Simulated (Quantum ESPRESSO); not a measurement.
Computed results, one entry a study.

## AlH3 (R-3c): cell and dielectric tensors by ph.x

It takes space group R-3c (No. 167, trigonal). Conventional cell: a = 4.344 Å, b = 4.344 Å, c = 11.773 Å, α = 90.00°, β = 90.00°, γ = 120.00°. Nearest to Al lie 6 H at 1.72 Å. Nearest to H lie 2 Al at 1.72 Å. Farther neighbours are not listed.

```
method                                            : Quantum ESPRESSO plane-wave DFT, PBEsol, GBRV 1.5 PBEsol potentials; DFPT dielectric tensors, Born charges and zone-centre modes of the host (and 1 further level or step)
program                                           : Quantum ESPRESSO 7.5
settings of one run                               : pp set GBRV 1.5 PBEsol, k points 6x6x6 Gamma-centred, cutoff 544.228 eV, 10 bands, potential files H: h_pbesol_v1.4.uspp.F.UPF, Al: al_pbesol_v1.uspp.F.UPF, valence H: 1.0, Al: 3.0 e, potential kinds H: us, Al: us, cell from relaxed with Quantum ESPRESSO at this level in an earlier run
cost                                              : 2 runs, 3.2 min in all on 4 MPI ranks of Arm Neoverse V1, shared host (the runs of this entry)
electronic dielectric constant, mean              : 5.07
static dielectric constant, mean                  : 12.70
lowest optical mode                               : 286 cm⁻¹
highest optical mode without the long-range field : 1935 cm⁻¹
```

The electrons alone screen by 5.07 on average and the ions raise this to 12.70, so the ions give 60 % of the static constant. The static tensor is anisotropic, from 11.75 to 14.61.

[Logs are printed without paths, hosts, clocks, repeated set-up lines and the standing remarks that a program may print on its own settings, such as how far it seeks lower states.]

[Hosts, paths, dates, database ids (printed as entryN), source tags and the programs' standing remarks are cut or masked in the printed files.]
